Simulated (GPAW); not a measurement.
# Cr L₃ ELNES/XANES of MgCr2O4 (Fd-3m) from DFT

What does one-electron theory with a core hole give for the Cr L₃ edge of MgCr2O4 (Fd-3m)?

Program: GPAW 26.7.0. Level of theory: X-ray absorption from dipole matrix elements to empty bands, plane-wave PAW LDA+U. Results are calculated unless marked as measured.

## (1) Starting point

It takes space group Fd-3m (No. 227, cubic). The conventional cell has a = 8.329 Å, b = 8.329 Å, c = 8.329 Å, α = 90.00°, β = 90.00°, γ = 90.00°. Nearest to Cr lie 6 O at 1.99 Å. Nearest to Mg lie 4 O at 1.97 Å. Nearest to O lie 1 Mg at 1.97 Å and 3 Cr at 1.99 Å. Farther neighbours and most contacts between anions are not listed.

Coordinates:

```cif
data_structure
_symmetry_space_group_name_H-M 'Fd-3m:1'
_symmetry_Int_Tables_number 227
_cell_length_a 8.3288
_cell_length_b 8.3288
_cell_length_c 8.3288
_cell_angle_alpha 90.000
_cell_angle_beta 90.000
_cell_angle_gamma 90.000
_cell_volume 577.76
loop_
_atom_site_label
_atom_site_type_symbol
_atom_site_symmetry_multiplicity
_atom_site_Wyckoff_symbol
_atom_site_fract_x
_atom_site_fract_y
_atom_site_fract_z
_atom_site_occupancy
Cr1 Cr 16 d 0.37500 0.62500 0.37500 1
Mg1 Mg 8 a 0.25000 0.25000 0.25000 1
O1 O 32 e 0.11371 0.11371 0.38628 1
```

## (2) The field without a hole

A plain self-consistent run shows whether there is a gap and which moments survive; both decide the set-up of the core-hole run.

Contents of scf.py:

```python
import numpy as np
from ase import Atoms
from ase.parallel import parprint, paropen
from gpaw import GPAW, PW, FermiDirac, Mixer, MixerDif, setup_paths
from gpaw.test import gen
setup_paths.insert(0, '.')
gen('Cr', name='nch2p', xcname='LDA', corehole=(2, 1, 0), write_xml=True)
from gpaw.mpi import world
world.barrier()

atoms = Atoms('Cr4Mg2O8',
    cell=[[0, 4.1644, 4.1644],
     [4.1644, 0, 4.1644],
     [4.1644, 4.1644, 0]],
    scaled_positions=[[0.125, 0.625, 0.125],
     [0.125, 0.125, 0.625],
     [0.625, 0.125, 0.125],
     [0.125, 0.125, 0.125],
     [0.75, 0.75, 0.75],
     [0.5, 0.5, 0.5],
     [0.886285, 0.886285, 0.341145],
     [0.363715, 0.908855, 0.363715],
     [0.886285, 0.886285, 0.886285],
     [0.908855, 0.363715, 0.363715],
     [0.886285, 0.341145, 0.886285],
     [0.363715, 0.363715, 0.908855],
     [0.341145, 0.886285, 0.886285],
     [0.363715, 0.363715, 0.363715]],
    magmoms=[3.0, -3.0, 3.0, -3.0, 0.0, 0.0, 0.0, 0.0, 0.0, 0.0, 0.0, 0.0, 0.0, 0.0],
    pbc=True)
atoms.calc = calc = GPAW(legacy_gpaw=True, mode=PW(500), xc='LDA', setups={'Cr': ':d,3', 0: 'nch2p:d,3'},
    kpts={'size': (3, 3, 3), 'gamma': True}, occupations=FermiDirac(0.05),
    charge=0, mixer=MixerDif(0.05, 8, 50), maxiter=150,
    convergence={'density': 0.0001}, txt='scf.txt')
energy = atoms.get_potential_energy() + calc.get_reference_energy()
ef = calc.get_fermi_level()
out = dict(energy=energy, fermi=ef, forces=atoms.get_forces().tolist(), magmoms=atoms.get_magnetic_moments().tolist())
parprint(f'all-electron energy {energy:.4f} eV, Fermi level {ef:.4f} eV')
ev = np.array([[calc.get_eigenvalues(k, s) for k in range(len(calc.get_ibz_k_points()))] for s in range(calc.get_number_of_spins())])
out['homo'], out['lumo'], out['counts'] = ev[ev < ef].max(), ev[ev > ef].min(), sorted(set((ev < ef).sum((0, 2)).tolist()))
out['filled'] = (ev[:, 0] < ef).sum(1).tolist()
import json
with paropen('out.json', 'w') as f:
    json.dump(out, f)
```

The run is started by

```console
$ OMP_NUM_THREADS=1 mpirun -n 4 gpaw python scf.py
```

Numbers of over 12 decimals in the logs are rounded to 6 here.

The program printed:

```text
Input parameters:
  convergence: {density: 0.0001}
  kpts: {gamma: True,
         size: (3, 3, 3)}
  maxiter: 150
  mixer: {backend: pulay,
          beta: 0.05,
          method: difference,
          nmaxold: 8,
          weight: 50}
  mode: {ecut: 500.0,
         name: pw}
  occupations: {fixmagmom: False,
                name: fermi-dirac,
                width: 0.05}
  setups: {0: nch2p:d,3,
           Cr: :d,3}

Initialize ...

[... PAW data sets ...]

Reference energy: -141184.458038  # eV

Spin-polarized calculation.
Initial magnetic moment: 0.000000

[... convergence settings ...]
Symmetries present (total): 2
  [... symmetry matrices ...]

27 k-points: 3 x 3 x 3 Monkhorst-Pack grid
10 k-points in the irreducible part of the Brillouin zone
       k-points in crystal coordinates                weights
   0:     0.00000000    0.00000000    0.00000000          1/27
   1:     0.00000000    0.33333333    0.00000000          2/27
   2:     0.33333333   -0.33333333    0.00000000          2/27
   3:     0.33333333   -0.33333333    0.33333333          4/27
   4:     0.33333333    0.00000000   -0.33333333          4/27
   5:     0.33333333    0.00000000    0.00000000          2/27
   6:     0.33333333    0.00000000    0.33333333          4/27
   7:     0.33333333    0.33333333   -0.33333333          2/27
   8:     0.33333333    0.33333333    0.00000000          2/27
   9:     0.33333333    0.33333333    0.33333333          4/27

Wave functions: Plane wave expansion
  Cutoff energy: 500.000 eV
  Number of coefficients (min, max): 3655, 3695
  Pulay-stress correction: 0.000000 eV/Ang^3 (de/decut=0.000000)
  Using FFTW library
  Wavefunction extrapolation:
    Improved wavefunction reuse through dual PAW basis

Occupation numbers: Fermi-Dirac:
  width: 0.0500  # eV

Eigensolver
   Davidson(niter=2)

Densities:
  Coarse grid: 32*32*32 grid
  Fine grid: 64*64*64 grid
  Total Charge: 0.000000

Density mixing:
  Method: difference
  Backend: pulay
  Linear mixing parameter: 0.05
  old densities: 8
  Width of damping distribution: 1.1
  Damping of long wavelength oscillations: 50

[... Hamiltonian set-up ...]
Number of atoms: 14
Number of atomic orbitals: 84
Number of bands in calculation: 60
Number of valence electrons: 92
Bands to converge: occupied

... initialized

Initializing position-dependent things.

Density initialized from atomic densities
Creating initial wave functions:
  60 bands from LCAO basis set

                          O
                   O
                       Mg
                     O
              O          O
                  O
                Mg  O
        Cr
             O
            Cr
             Cr
       Cr

Atomic positions and initial magnetic moments

Positions:
   0 Cr     3.123300    1.041100    3.123300    ( 0.0000,  0.0000,  3.0000)
   1 Cr     3.123300    3.123300    1.041100    ( 0.0000,  0.0000, -3.0000)
   2 Cr     1.041100    3.123300    3.123300    ( 0.0000,  0.0000,  3.0000)
   3 Cr     1.041100    1.041100    1.041100    ( 0.0000,  0.0000, -3.0000)
   4 Mg     6.246600    6.246600    6.246600    ( 0.0000,  0.0000,  0.0000)
   5 Mg     4.164400    4.164400    4.164400    ( 0.0000,  0.0000,  0.0000)
   6 O      5.111509    5.111509    7.381691    ( 0.0000,  0.0000,  0.0000)
[...]
11 O      5.299491    5.299491    3.029309    ( 0.0000,  0.0000,  0.0000)
  12 O      7.381691    5.111509    5.111509    ( 0.0000,  0.0000,  0.0000)
  13 O      3.029309    3.029309    3.029309    ( 0.0000,  0.0000,  0.0000)

Unit cell:
           periodic     x           y           z      points  spacing
  1. axis:    yes    0.000000    4.164400    4.164400    32     0.1503
  2. axis:    yes    4.164400    0.000000    4.164400    32     0.1503
  3. axis:    yes    4.164400    4.164400    0.000000    32     0.1503

  Lengths:   5.889351   5.889351   5.889351
[...]
iter:  33  -117.358960c  -6.12  -3.99    +0.0000
iter:  34  -117.358960c  -6.63  -4.37c   +0.0000
iter:  35  -117.358961c  -6.63  -4.34c   +0.0000
[...]
iter:  41  -117.358967c  -7.38  -4.73c   +0.0000
iter:  42  -117.358967c  -7.36  -4.76c   +0.0000
iter:  43  -117.358967c  -7.39  -4.79c   +0.0000
iter:  44  -117.358968c  -7.76c -4.92c   +0.0000

Converged after 44 iterations.

Dipole moment: (-4.597755, -4.597756, -4.597752) |e|*Ang

Total magnetic moment: (0.000000, 0.000000, 0.000000)
Local magnetic moments:
   0 Cr ( 0.000000,  0.000000,  2.799420)
   1 Cr ( 0.000000,  0.000000, -2.799421)
   2 Cr ( 0.000000,  0.000000,  2.799420)
   3 Cr ( 0.000000,  0.000000, -2.799421)
   4 Mg ( 0.000000,  0.000000, -0.000000)
   5 Mg ( 0.000000,  0.000000, -0.000000)
   6 O  ( 0.000000,  0.000000, -0.003038)
   7 O  ( 0.000000,  0.000000,  0.003038)
   8 O  ( 0.000000,  0.000000, -0.003038)
   9 O  ( 0.000000,  0.000000,  0.003038)
  10 O  ( 0.000000,  0.000000,  0.003038)
  11 O  ( 0.000000,  0.000000, -0.003038)
  12 O  ( 0.000000,  0.000000,  0.003038)
  13 O  ( 0.000000,  0.000000, -0.003038)

Energy contributions relative to reference atoms: (reference = -141184.458038)

Kinetic:        +35.215857
Potential:      -50.430516
External:        +0.000000
XC:            -102.716153
Entropy (-ST):   -0.000000
Local:           +0.571845
SIC:             +0.000000
--------------------------
Free energy:   -117.358968
Extrapolated:  -117.358968

Spin contamination: 6.266521 electrons
Showing only first 2 kpts
                      Up                     Down
 Kpt  Band  Eigenvalues  Occupancy  Eigenvalues  Occupancy
  0    44      4.26642    1.00000      4.26642    1.00000
  0    45      4.42753    1.00000      4.42752    1.00000
  0    46      9.05365    0.00000      9.05365    0.00000
  0    47      9.14892    0.00000      9.14892    0.00000

  1    44      4.65624    1.00000      4.52091    1.00000
  1    45      4.67456    1.00000      4.68842    1.00000
  1    46      8.90734    0.00000      8.97082    0.00000
  1    47      9.13535    0.00000      9.18050    0.00000

Fermi level: 6.83639

Gap: 3.485 eV
Transition (v -> c):
  (s=0, k=8, n=45, [0.33, 0.33, 0.00]) -> (s=1, k=8, n=46, [0.33, 0.33, 0.00])
No difference between direct/indirect transitions

Forces in eV/Ang:
  0 Cr    0.00000   -0.00000    0.00000
  1 Cr   -0.00000   -0.00000   -0.00000
  2 Cr    0.00000   -0.00000    0.00000
  3 Cr    0.00000    0.00000   -0.00000
  4 Mg    0.00000   -0.00000   -0.00004
  5 Mg   -0.00000    0.00000    0.00004
  6 O     0.01152    0.01152   -0.07213
[...]
11 O    -0.01152   -0.01152    0.07213
 12 O    -0.01142    0.01142    0.07210
 13 O     0.01152    0.01152    0.07213
Scalar-relativistic atomic LDA calculation for Cr (Chromium, Z=24)
Core hole in 2p state (2p occupation: 6.0)
600 radial gridpoints.
|------------------------------------------------|
|------------------------------------------------|
[... the atom generator's iteration count ...]

Energy contributions:
-------------------------
Kinetic:    +1058.194946
XC:           -46.517652
Potential:  -2060.013581
-------------------------
Total:      -1048.336286

state      eigenvalue         ekin         rmax
-----------------------------------------------
1s^2.0 :  -215.532409   281.832301        0.042
2s^2.0 :   -24.450498    50.200966        0.244
2p^6.0 :   -20.590977    48.976202        0.198
3s^2.0 :    -2.702675    10.611740        0.777
3p^6.0 :    -1.666623     9.106914        0.797
3d^5.0 :    -0.114964     4.705858        0.835
4s^1.0 :    -0.154007     0.876944        2.730
4p^0.0 :    -0.039650     0.386907        3.868
-----------------------------------------------
(units: Bohr and Hartree)

Generating PAW setup
Kinetic energy of the core from tauc = 1040.384820427052
Cutoffs:
rc(s)=2.200
rc(p)=2.300
rc(d)=2.100
rc(vbar)=1.890
rc(comp)=2.100
rc(nct)=2.300

Kinetic energy of the core states: 1033.788711
Charge: 0.0
Core electrons: 18.0
Valence electrons: 6.0
Pseudo-core charge: 1.324209
Shape function alpha=2.268
Pseudo-electron charge 4.718985
state    eigenvalue         norm
--------------------------------
4s(1) :    -0.154007     0.993509
*s    :     0.845993
4p(0) :    -0.039650     0.992526
*p    :     0.960350
3d(5) :    -0.114964     0.480253
*d    :     0.885036
--------------------------------

Diagonalizing with gridspacing h=0.050

state   all-electron     PAW
-------------------------------
4s:      -0.154007    -0.154060
4p:      -0.039650    -0.039593
3d:      -0.114964    -0.115423
*f:                    0.067009
-------------------------------
all-electron energy -141301.8170 eV, Fermi level 6.8364 eV
```

Elapsed: 74 s, on 4 MPI ranks of Arm Neoverse V2, shared host; peak memory 0.32 GiB; 4.9 min of CPU time.

The mesh shows a gap of 3.49 eV, so the hole is first treated in a charged cell, without the excited electron.

Site moments (μB): 2.80, -2.80, 2.80, -2.80, 0.00, 0.00, 0.00, 0.00, 0.00, 0.00, 0.00, 0.00, 0.00, 0.00.

## (3) Spectrum without a core hole, Cr atom 1

This cheap baseline ignores the attraction of the hole: it shows the absorber's empty states as they are in the ground state. The data set with a hole of occupation 0 only carries the core orbital.

The absorber has 6 O at 1.99 Å (octahedral, site symmetry -3m).

Contents of xas.py:

```python
import numpy as np
from ase import Atoms
from ase.parallel import parprint, paropen
from gpaw import GPAW, PW, FermiDirac, Mixer, MixerDif, setup_paths
from gpaw.test import gen
setup_paths.insert(0, '.')
gen('Cr', name='nch2p', xcname='LDA', corehole=(2, 1, 0), write_xml=True)
from gpaw.mpi import world
world.barrier()

atoms = Atoms('Cr4Mg2O8',
    cell=[[0, 4.1644, 4.1644],
     [4.1644, 0, 4.1644],
     [4.1644, 4.1644, 0]],
    scaled_positions=[[0.125, 0.625, 0.125],
     [0.125, 0.125, 0.625],
     [0.625, 0.125, 0.125],
     [0.125, 0.125, 0.125],
     [0.75, 0.75, 0.75],
     [0.5, 0.5, 0.5],
     [0.886285, 0.886285, 0.341145],
     [0.363715, 0.908855, 0.363715],
     [0.886285, 0.886285, 0.886285],
     [0.908855, 0.363715, 0.363715],
     [0.886285, 0.341145, 0.886285],
     [0.363715, 0.363715, 0.908855],
     [0.341145, 0.886285, 0.886285],
     [0.363715, 0.363715, 0.363715]],
    magmoms=[3.0, -3.0, 3.0, -3.0, 0.0, 0.0, 0.0, 0.0, 0.0, 0.0, 0.0, 0.0, 0.0, 0.0],
    pbc=True)
atoms.calc = calc = GPAW(legacy_gpaw=True, mode=PW(500), xc='LDA', setups={'Cr': ':d,3', 0: 'nch2p:d,3'},
    kpts={'size': (3, 3, 3), 'gamma': True}, occupations=FermiDirac(0.02),
    charge=0, mixer=MixerDif(0.05, 8, 50), maxiter=150,
    convergence={'density': 0.0001}, txt='scf.txt')
energy = atoms.get_potential_energy() + calc.get_reference_energy()
ef = calc.get_fermi_level()
out = dict(energy=energy, fermi=ef, forces=atoms.get_forces().tolist(), magmoms=atoms.get_magnetic_moments().tolist())
parprint(f'all-electron energy {energy:.4f} eV, Fermi level {ef:.4f} eV')
ev = np.array([[calc.get_eigenvalues(k, s) for k in range(len(calc.get_ibz_k_points()))] for s in range(calc.get_number_of_spins())])
out['homo'], out['lumo'], out['counts'] = ev[ev < ef].max(), ev[ev > ef].min(), sorted(set((ev < ef).sum((0, 2)).tolist()))
out['filled'] = (ev[:, 0] < ef).sum(1).tolist()

from ase.units import Ha
from gpaw.xas import dipole_matrix_elements
nb = int(calc.get_number_of_electrons() / 2) + 109
top, nb = nb, nb + 8 + nb // 12
nscf = calc.fixed_density(kpts={'size': (3, 3, 3), 'gamma': True}, nbands=nb,
    convergence={'bands': top, 'eigenstates': 1e-5}, maxiter=60, txt='nscf.txt')
cell = atoms.cell.array
ops = [cell.T @ U.T @ np.linalg.inv(cell.T) for U in nscf.wfs.kd.symmetry.op_scc]
filled = [46, 46]  # bands filled in the ground state, by spin
E = np.arange(-25, 34, 0.1)
fwhm = np.interp(E, [4, 25], [0.9, 3.5])
Y, X, zero, highest = 0, 0, 1e9, 1e9
for spin in range(nscf.get_number_of_spins()):
    wfs = nscf.wfs
    A = dipole_matrix_elements(wfs.setups[0])
    eps = np.zeros((wfs.kd.nibzkpts, nb))
    d = np.zeros((3, A.shape[1], wfs.kd.nibzkpts, nb), complex)
    for kpt in wfs.kpt_u:
        if kpt.s == spin and 0 in kpt.P_ani:
            eps[kpt.k] = kpt.eps_n * Ha
            d[:, :, kpt.k] = (kpt.weight * wfs.nspins / 2) ** 0.5 * np.inner(A, kpt.P_ani[0])
    world.sum(eps)
    world.sum(d)
    T = np.einsum('amkn,bmkn->abkn', d, d.conj()).real
    T = sum(np.einsum('ai,ijkn,bj->abkn', R, T, R) for R in ops) / len(ops)
    empty = np.ones_like(eps, bool) & (np.arange(nb) >= filled[spin])
    zero, highest = min(zero, eps[empty].min()), min(highest, eps[:, top - 1].min())
    lines = [(eps, T, empty)] if spin == 0 else lines + [(eps, T, empty)]
for eps, T, empty in lines:
    f = np.einsum('aakn->akn', T).reshape(3, -1)
    x = eps.ravel() - zero
    w = np.interp(x, E, fwhm) / 2.35482
    g = np.exp(-0.5 * ((E[:, None] - x) / w) ** 2) / (w * (2 * np.pi) ** 0.5)
    Y = Y + (f * empty.ravel()) @ g.T
    X = X + (f * ~empty.ravel()) @ g.T
out.update(E=E.round(2).tolist(), xas=Y.tolist(), xes=X.tolist(), zero=zero, valid=highest - zero, nk=len(eps), nb=nb)
for i in range(0, len(E), 10):
    parprint(f'{E[i]:7.2f}', *(f'{v:10.3e}' for v in Y[:, i]))
import json
with paropen('out.json', 'w') as f:
    json.dump(out, f)
```

The run is started by

```console
$ OMP_NUM_THREADS=1 mpirun -n 4 gpaw python xas.py
```

The program printed:

```text
Input parameters:
  convergence: {density: 0.0001}
  kpts: {gamma: True,
         size: (3, 3, 3)}
  maxiter: 150
  mixer: {backend: pulay,
          beta: 0.05,
          method: difference,
          nmaxold: 8,
          weight: 50}
  mode: {ecut: 500.0,
         name: pw}
  occupations: {fixmagmom: False,
                name: fermi-dirac,
                width: 0.02}
  setups: {0: nch2p:d,3,
           Cr: :d,3}

[...]
4s:      -0.154007    -0.154060
4p:      -0.039650    -0.039593
3d:      -0.114964    -0.115423
*f:                    0.067009
-------------------------------
all-electron energy -141301.8170 eV, Fermi level 6.1669 eV
 -25.00 1.270e-252 1.270e-252 1.088e-252
 -24.00 8.184e-243 8.184e-243 7.137e-243
 -23.00 3.382e-233 3.382e-233 2.999e-233
 -22.00 8.955e-224 8.955e-224 8.065e-224
[...]
32.00  4.610e-04  4.610e-04  4.601e-04
  33.00  4.494e-04  4.494e-04  4.490e-04
[key lines of the parts left out:]
Converged after 41 iterations.
Dipole moment: (-4.597690, -4.597690, -4.597685) |e|*Ang
Free energy:   -117.358967
Fermi level: 6.16688
```

Run time: 2.5 min. Hardware: 4 MPI ranks; peak memory 0.45 GiB; 9.8 min of CPU time.

The Cr L₃ spectrum, Cr atom 1, no core hole (energy from the lowest empty level; intensity scaled to a mean of 1 over the first 20 eV):

| E (eV) | intensity |
| --- | --- |
| -2.0 | 0.00 |
| -1.5 | 0.00 |
| -1.0 | 0.01 |
| -0.5 | 0.35 |
| 0.0 | 2.09 |
| 0.5 | 4.45 |
| 1.0 | 5.01 |
| 1.5 | 6.23 |
| 2.0 | 5.77 |
| 2.5 | 4.38 |
| 3.0 | 3.12 |
| 3.5 | 0.88 |
| 4.0 | 0.41 |
| 4.5 | 0.47 |
| 5.0 | 0.45 |
| 5.5 | 0.23 |
| 6.0 | 0.08 |
| 6.5 | 0.06 |
| 7.0 | 0.10 |
| 7.5 | 0.12 |
| 8.0 | 0.12 |
| 8.5 | 0.16 |
| 9.0 | 0.24 |
| 9.5 | 0.33 |
| 10.0 | 0.38 |
| 10.5 | 0.38 |
| 11.0 | 0.33 |
| 11.5 | 0.30 |
| 12.0 | 0.31 |
| 12.5 | 0.33 |
| 13.0 | 0.33 |
| 13.5 | 0.31 |
| 14.0 | 0.28 |
| 14.5 | 0.25 |
| 15.0 | 0.22 |
| 15.5 | 0.20 |
| 16.0 | 0.19 |
| 16.5 | 0.20 |
| 17.0 | 0.23 |
| 17.5 | 0.27 |
| 18.0 | 0.30 |
| 18.5 | 0.34 |
| 19.0 | 0.38 |
| 19.5 | 0.41 |
| 20.0 | 0.44 |
| 20.5 | 0.45 |
| 21.0 | 0.45 |
| 21.5 | 0.44 |
| 22.0 | 0.42 |
| 22.5 | 0.39 |
| 23.0 | 0.36 |
| 23.5 | 0.33 |
| 24.0 | 0.31 |
| 24.5 | 0.28 |
| 25.0 | 0.26 |
| 25.5 | 0.24 |
| 26.0 | 0.22 |
| 26.5 | 0.21 |
| 27.0 | 0.20 |
| 27.5 | 0.20 |
| 28.0 | 0.21 |
| 28.5 | 0.22 |
| 29.0 | 0.26 |
| 29.5 | 0.30 |
| 30.0 | 0.34 |

Main maxima below 29 eV (height): 1.7 eV (6.50), 10.2 eV (0.39) and 20.8 eV (0.45). At an L edge the dipole rule selects empty d (and weakly s) states on the absorber, and the strong line at the onset measures the empty part of its d band. 2p–3d multiplets, which reshape such L edges, aren't in a one-electron spectrum.

The same matrix elements for filled bands give the Cr L₃ emission of Cr atom 1 (ground-state approximation; energy from the lowest empty level, largest value 1):

| E (eV) | emission |
| --- | --- |
| -24.00 | 0.00 |
| -23.25 | 0.00 |
| -22.50 | 0.00 |
| -21.75 | 0.00 |
| -21.00 | 0.00 |
| -20.25 | 0.01 |
| -19.50 | 0.00 |
| -18.75 | 0.00 |
| -18.00 | 0.00 |
| -17.25 | 0.00 |
| -16.50 | 0.00 |
| -15.75 | 0.00 |
| -15.00 | 0.00 |
| -14.25 | 0.00 |
| -13.50 | 0.00 |
| -12.75 | 0.00 |
| -12.00 | 0.00 |
| -11.25 | 0.00 |
| -10.50 | 0.00 |
| -9.75 | 0.02 |
| -9.00 | 0.10 |
| -8.25 | 0.19 |
| -7.50 | 0.21 |
| -6.75 | 0.29 |
| -6.00 | 0.27 |
| -5.25 | 0.19 |
| -4.50 | 0.77 |
| -3.75 | 0.74 |
| -3.00 | 0.06 |
| -2.25 | 0.00 |
| -1.50 | 0.00 |
| -0.75 | 0.00 |
| 0.00 | 0.00 |
| 0.75 | 0.00 |
| 1.50 | 0.00 |
| 2.25 | 0.00 |
| 3.00 | 0.00 |

Emission maxima: -6.4 eV (0.32) and -4.2 eV (1.00).

## (4) Cell without a hole, the energy reference

The photon energy needs a difference of total energies, so the cell and mesh of the coming hole run are first run without a hole.

scf.py: that of step 2 with these lines changed.

```diff
@@ -31,3 +31,3 @@
 atoms.calc = calc = GPAW(legacy_gpaw=True, mode=PW(500), xc='LDA', setups={'Cr': ':d,3', 0: 'nch2p:d,3'},
-    kpts={'size': (3, 3, 3), 'gamma': True}, occupations=FermiDirac(0.05),
+    kpts={'size': (3, 3, 3), 'gamma': True}, occupations=FermiDirac(0.02),
     charge=0, mixer=MixerDif(0.05, 8, 50), maxiter=150,
```

The run is started by

```console
$ OMP_NUM_THREADS=1 mpirun -n 4 gpaw python scf.py
```

The program printed:

```text
Input parameters:
  convergence: {density: 0.0001}
  kpts: {gamma: True,
         size: (3, 3, 3)}
  maxiter: 150
  mixer: {backend: pulay,
          beta: 0.05,
          method: difference,
          nmaxold: 8,
          weight: 50}
  mode: {ecut: 500.0,
         name: pw}
  occupations: {fixmagmom: False,
                name: fermi-dirac,
                width: 0.02}
  setups: {0: nch2p:d,3,
           Cr: :d,3}

[...]
*s    :     0.845993
4p(0) :    -0.039650     0.992526
*p    :     0.960350
3d(5) :    -0.114964     0.480253
*d    :     0.885036
--------------------------------

Diagonalizing with gridspacing h=0.050

state   all-electron     PAW
-------------------------------
4s:      -0.154007    -0.154060
4p:      -0.039650    -0.039593
3d:      -0.114964    -0.115423
*f:                    0.067009
-------------------------------
all-electron energy -141301.8170 eV, Fermi level 6.1669 eV
[key lines of the parts left out:]
Converged after 41 iterations.
Dipole moment: (-4.597690, -4.597690, -4.597685) |e|*Ang
Free energy:   -117.358967
Fermi level: 6.16688
```

It took 74 s on 4 MPI ranks; peak memory 0.31 GiB.

Reference energy: -141301.817 eV with the cores included.

(Continued in part 2 of 3.)

[Banner, clock and machine lines of the logs are left out without a mark of their own.]

[Logs are printed without paths, hosts, clocks, repeated set-up lines and the standing remarks that a program may print on its own settings, such as how far it seeks lower states.]

[Hosts, paths, dates, database ids (printed as entryN), source tags and the programs' standing remarks are cut or masked in the printed files.]

[Lists of maxima count a maximum above −3 eV only where it reaches 4 % of the highest in the window and stands out from its surroundings by 2 % of it (1.5 % where it reaches 55 %); shoulders and weaker maxima are passed over, and of the rest the first, up to two pre-edge ones and the few strongest are named.]
